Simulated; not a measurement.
**Cost against accuracy in the optics of Rb**

Aim: to see which settings the spectrum of Rb depends on, and what each costs. The cell comes from an older database entry, whose edges can differ from later determinations, mostly by under a per cent.

Program: an electronic-structure code. Level of theory: DFT, PBE, plane-wave PAW, default files, scalar-relativistic, independent-particle optical response without local fields. Results are calculated unless marked as measured.

Report form: the programs' logs are mostly left out.

The database entry behind the starting cell lists a temperature near 78 K, so it need not match the best structure at ambient conditions.

## 1. The structure

Symmetry: Im-3m, No. 229, cubic system. The conventional cell has a = 5.605 Å, b = 5.605 Å, c = 5.605 Å, α = 90.00°, β = 90.00°, γ = 90.00°. Nearest to Rb lie 8 Rb at 4.85 Å.

Coordinates:

```cif
data_structure
_symmetry_space_group_name_H-M 'P 1'
_symmetry_Int_Tables_number 1
_cell_length_a 4.8541
_cell_length_b 4.8541
_cell_length_c 4.8541
_cell_angle_alpha 109.471
_cell_angle_beta 109.471
_cell_angle_gamma 109.471
_cell_volume 88.04
loop_
_atom_site_label
_atom_site_type_symbol
_atom_site_fract_x
_atom_site_fract_y
_atom_site_fract_z
_atom_site_occupancy
Rb1 Rb 0.00000 0.00000 0.00000 1
```

## 2. Spectrum

The spectrum is a sum over vertical transitions between filled and empty bands at the fixed density, so many empty bands are needed.

The input, input.yaml:

```yaml
crystal:
  lattice:
    - [-2.8025, 2.8025, 2.8025]
    - [2.8025, -2.8025, 2.8025]
    - [2.8025, 2.8025, -2.8025]
  atoms:
    - { symbol: Rb, position: [0.0, 0.0, 0.0] }
kpoints:
  mp_grid: { grid: [8, 8, 8] }
scf:
  occupations: { method: fermi_dirac, width: 0.05 }
hamiltonian:
  xc: pbe
  pseudopotentials: { kind: paw }
output:
  optics:
    e_range: [0, 20]
    de: 0.05
    sigma: 0.1
    drude_damping: 0.05
    nscf_kmesh: { grid: [10, 10, 10] }
    bands: { spectra_wanted_up_to: 20 }
```

Launch:

```
$ dft run input.yaml --threads 4 --pin off --max-ram 8192MiB --backend cpu --events-out ev --progress --plain --runs-dir out
```

It took 6.1 s on 4 threads of Intel Xeon Platinum 8488C (Sapphire Rapids), shared host; peak memory 1.1 GiB.

Numbers from this step:

- main peak of the optical conductivity above 1 eV, first axis: 19.31 eV
- centre of weight of the strongest loss peak in the window: 3.374 eV
- Drude plasma energy, first axis: 3.770 eV
- bands summed: 44
- spectra valid up to: 28.06 eV
- program's estimate of the k-sum error in Im epsilon: 0.51 %
- electrons in the f-sum: 8.375

The Im ε, any direction has structure finer than the step of the table below, so its rows give means over 1 eV, whole bins alone (the curve runs from 0.3 to 20 eV). Peaks (eV: height): 15.6: 1.18, 18.2: 2.27, 19.3: 2.17.

Im ε, any direction against photon energy; means over each step:

photon energy (eV), Im ε, any direction and a bar:
```
        1        1.8 ##############################
        2        0.7 ###########
        3        0.2 ####
        4        0.1 ##
        5        0.2 ###
        6        0.2 ###
        7        0.1 ##
        8        0.1 #
        9        0.0 
       10        0.0 
       11        0.0 
       12        0.0 
       13        0.2 ###
       14        0.4 #######
       15        0.7 ############
       16        0.8 ##############
       17        1.1 ##################
       18        1.6 ############################
       19        1.1 ##################
```

## 3. Functional LDA

Another local or semilocal functional on the same cell shows how much of the result is the choice of functional.

This step: DFT, LDA, plane-wave PAW, default files, scalar-relativistic, independent-particle optical response without local fields.

Edit input.yaml of step 2 so:

```diff
@@ -12,3 +12,3 @@
 hamiltonian:
-  xc: pbe
+  xc: lda
   pseudopotentials: { kind: paw }
```

The job ended after 5.8 s (4 threads; peak memory 1 GiB; 21 s of CPU time).

Read-outs, printed or worked out from the files:

* main peak of the optical conductivity above 1 eV, first axis: 18.04 eV
* centre of weight of the strongest loss peak in the window: 3.428 eV
* Drude plasma energy, first axis: 3.764 eV
* spectra valid up to: 28.05 eV
* electrons in the f-sum: 8.365

The Im ε has structure finer than the step of the table below, so its rows give means over 1 eV, whole bins alone (the curve runs from 0.3 to 20 eV). Peaks (eV: height): base run 15.6: 1.18, 18.2: 2.27, 19.3: 2.17; functional LDA 15.5: 1.27, 18.1: 2.40, 19.1: 2.11.

The runs together. The Im ε by photon energy; means over each step:

| photon energy (eV) | base run | functional LDA |
| --- | --- | --- |
| 1 | 1.78 | 1.89 |
| 2 | 0.667 | 0.811 |
| 3 | 0.232 | 0.276 |
| 4 | 0.149 | 0.163 |
| 5 | 0.177 | 0.184 |
| 6 | 0.174 | 0.176 |
| 7 | 0.137 | 0.105 |
| 8 | 0.0527 | 0.0392 |
| 9 | 0.0182 | 0.0132 |
| 10 | 0.0118 | 0.00997 |
| 11 | 0.00863 | 0.00920 |
| 12 | 0.00359 | 0.00350 |
| 13 | 0.200 | 0.230 |
| 14 | 0.439 | 0.457 |
| 15 | 0.734 | 0.833 |
| 16 | 0.826 | 0.826 |
| 17 | 1.08 | 1.19 |
| 18 | 1.64 | 1.58 |
| 19 | 1.10 | 1.20 |

The Drude plasma energy along the first axis hardly moves (3.770 to 3.764 eV) and the centre of weight of the strongest loss peak goes from 3.37 to 3.43 eV, at about the same cost.

## 4. Functional r2SCAN

r2SCAN is a meta-GGA; through the kinetic-energy density it tends to open gaps somewhat over a GGA.

This step: DFT, r2SCAN, plane-wave PAW, default files, scalar-relativistic, independent-particle optical response without local fields.

Edit input.yaml of step 3 so:

```diff
@@ -12,3 +12,3 @@
 hamiltonian:
-  xc: lda
+  xc: r2scan
   pseudopotentials: { kind: paw }
```

Elapsed: 10 s, on 4 threads; peak memory 1.2 GiB.

Read-outs, printed or worked out from the files:

| Property | Result |
| --- | --- |
| main peak of the optical conductivity above 1 eV, first axis | 19.38 eV |
| centre of weight of the strongest loss peak in the window | 3.414 eV |
| Drude plasma energy, first axis | 3.915 eV |
| spectra valid up to | 30.01 eV |
| program's estimate of the k-sum error in Im epsilon | 0.57 % |
| electrons in the f-sum | 8.844 |

The Im ε has structure finer than the step of the table below, so its rows give means over 0.5 eV, whole bins alone (the curve runs from 0.3 to 20 eV). Peaks (eV: height): base run 15.60: 1.18, 18.20: 2.27, 19.30: 2.17; functional r2SCAN 16.50: 1.02, 19.35: 2.07.

The runs together. Im ε against photon energy; means over each step:

| photon energy (eV) | base run | functional r2SCAN |
| --- | --- | --- |
| 1.0 | 1.33 | 1.07 |
| 1.5 | 1.06 | 0.653 |
| 2.0 | 0.644 | 0.436 |
| 2.5 | 0.351 | 0.250 |
| 3.0 | 0.226 | 0.163 |
| 3.5 | 0.157 | 0.120 |
| 4.0 | 0.142 | 0.0924 |
| 4.5 | 0.168 | 0.114 |
| 5.0 | 0.164 | 0.165 |
| 5.5 | 0.229 | 0.169 |
| 6.0 | 0.113 | 0.209 |
| 6.5 | 0.221 | 0.118 |
| 7.0 | 0.115 | 0.228 |
| 7.5 | 0.0884 | 0.159 |
| 8.0 | 0.0506 | 0.131 |
| 8.5 | 0.0270 | 0.0849 |
| 9.0 | 0.0168 | 0.0496 |
| 9.5 | 0.0152 | 0.0303 |
| 10.0 | 0.00951 | 0.0248 |
| 10.5 | 0.0142 | 0.0142 |
| 11.0 | 0.00767 | 0.0144 |
| 11.5 | 0.00473 | 0.0115 |
| 12.0 | 0.00331 | 0.00643 |
| 12.5 | 0.00505 | 0.00452 |
| 13.0 | 0.214 | 0.00327 |
| 13.5 | 0.323 | 0.0818 |
| 14.0 | 0.421 | 0.296 |
| 14.5 | 0.625 | 0.306 |
| 15.0 | 0.696 | 0.523 |
| 15.5 | 1.02 | 0.523 |
| 16.0 | 0.768 | 0.629 |
| 16.5 | 0.665 | 0.894 |
| 17.0 | 1.14 | 0.641 |
| 17.5 | 1.36 | 0.560 |
| 18.0 | 1.92 | 0.901 |
| 18.5 | 0.887 | 1.28 |
| 19.0 | 0.969 | 1.50 |
| 19.5 | 1.72 | 1.45 |

The Drude plasma energy along the first axis goes from 3.77 to 3.92 eV and the centre of weight of the strongest loss peak goes from 3.37 to 3.41 eV, at 1.7 times the base run's time.

## 5. Spin-orbit coupling

Does spin-orbit coupling matter here? It needs spinor wave functions, so it costs several times more.

This step: DFT, PBE, plane-wave PAW, default files, with spin-orbit coupling, independent-particle optical response without local fields.

Edit input.yaml of step 4 so:

```diff
@@ -12,4 +12,7 @@
 hamiltonian:
-  xc: r2scan
-  pseudopotentials: { kind: paw }
+  xc: pbe
+  pseudopotentials: { kind: paw_fr }
+magnetization:
+  noncollinear: true
+  spin_orbit: true
 output:
```

The job ended after 47 s (4 threads; peak memory 1.8 GiB; 3.1 min of CPU time).

Read-outs, printed or worked out from the files:

| Item | Value |
| --- | --- |
| main peak of the optical conductivity above 1 eV, first axis | 18.92 eV |
| centre of weight of the strongest loss peak in the window | 3.373 eV |
| Drude plasma energy, first axis | 3.770 eV |
| bands summed | 88 |
| spectra valid up to | 28.05 eV |
| program's estimate of the k-sum error in Im epsilon | 0.5 % |
| electrons in the f-sum | 8.375 |

The Im ε has structure finer than the step of the table below, so its rows give means over 0.5 eV, whole bins alone (the curve runs from 0.3 to 20 eV). Peaks (eV: height): base run 15.60: 1.18, 18.20: 2.27, 19.30: 2.17; spin-orbit coupling 15.30: 1.01, 17.95: 1.97, 18.90: 1.93, 19.80: 1.45.

The runs together. The Im ε by photon energy; means over each step:

| photon energy (eV) | base run | spin-orbit coupling |
| --- | --- | --- |
| 1.0 | 1.33 | 1.33 |
| 1.5 | 1.06 | 1.06 |
| 2.0 | 0.644 | 0.643 |
| 2.5 | 0.351 | 0.351 |
| 3.0 | 0.226 | 0.226 |
| 3.5 | 0.157 | 0.157 |
| 4.0 | 0.142 | 0.142 |
| 4.5 | 0.168 | 0.168 |
| 5.0 | 0.164 | 0.164 |
| 5.5 | 0.229 | 0.229 |
| 6.0 | 0.113 | 0.113 |
| 6.5 | 0.221 | 0.221 |
| 7.0 | 0.115 | 0.116 |
| 7.5 | 0.0884 | 0.0886 |
| 8.0 | 0.0506 | 0.0507 |
| 8.5 | 0.0270 | 0.0271 |
| 9.0 | 0.0168 | 0.0168 |
| 9.5 | 0.0152 | 0.0153 |
| 10.0 | 0.00951 | 0.00954 |
| 10.5 | 0.0142 | 0.0142 |
| 11.0 | 0.00767 | 0.00770 |
| 11.5 | 0.00473 | 0.00474 |
| 12.0 | 0.00331 | 0.00333 |
| 12.5 | 0.00505 | 0.0437 |
| 13.0 | 0.214 | 0.258 |
| 13.5 | 0.323 | 0.253 |
| 14.0 | 0.421 | 0.511 |
| 14.5 | 0.625 | 0.546 |
| 15.0 | 0.696 | 0.783 |
| 15.5 | 1.02 | 0.857 |
| 16.0 | 0.768 | 0.762 |
| 16.5 | 0.665 | 0.864 |
| 17.0 | 1.14 | 1.13 |
| 17.5 | 1.36 | 1.37 |
| 18.0 | 1.92 | 1.57 |
| 18.5 | 0.887 | 0.868 |
| 19.0 | 0.969 | 1.61 |
| 19.5 | 1.72 | 1.04 |

The Drude plasma energy along the first axis stays at 3.77 eV and the centre of weight of the strongest loss peak stays at 3.37 eV, at 7.8 times the base run's time.

## 6. The ladder

Times are for 4 threads of Intel Xeon Platinum 8488C (Sapphire Rapids), shared host. Results by setting:

| no. | run | Drude plasma energy, first axis (eV) | centre of weight of the strongest loss peak in the window (eV) | time | memory (GiB) |
| --- | --- | --- | --- | --- | --- |
| 1 | spectrum | 3.770 | 3.374 | 6.1 s | 1.1 |
| 2 | functional LDA | 3.764 | 3.428 | 5.8 s | 1.0 |
| 3 | functional r2SCAN | 3.915 | 3.414 | 10 s | 1.2 |
| 4 | spin-orbit coupling | 3.770 | 3.373 | 47 s | 1.8 |

## 7. Results

- main peak of the optical conductivity above 1 eV, first axis: 19.3 eV
- Drude plasma energy, first axis: 3.77 eV
- centre of weight of the strongest loss peak in the window, first axis: 3.37 eV

What this shows: The Drude plasma energy along the first axis moves most in “functional r2SCAN” (+4 %). It changes by under 1 % in “functional LDA” and “spin-orbit coupling”. Along x the bare Drude plasma energy is 3.8 eV; Re ε first rises through zero at 3.36 eV. Across the runs of step 6 the Drude plasma energy, first axis runs from 3.76 eV (functional LDA) to 3.92 eV (functional r2SCAN), while the wall time spans a factor of 8.1. In the base run ε includes the program's bounded estimate of what the bands above those summed add. The carriers' damping of 0.05 eV is typed, not computed; at 0.8 eV the carriers give 84 % of Im ε along the first axis; the rest comes from the sum over bands, which at low energy also holds close bands and the noise of the mesh. The Fermi-Dirac width of 0.05 eV acts as an electron temperature of 580 K in the carriers' term.

[Logs are printed without paths, hosts, clocks, repeated set-up lines and the standing remarks that a program may print on its own settings, such as how far it seeks lower states.]

[Hosts, paths, dates, database ids (printed as entryN), source tags and the programs' standing remarks are cut or masked in the printed files.]
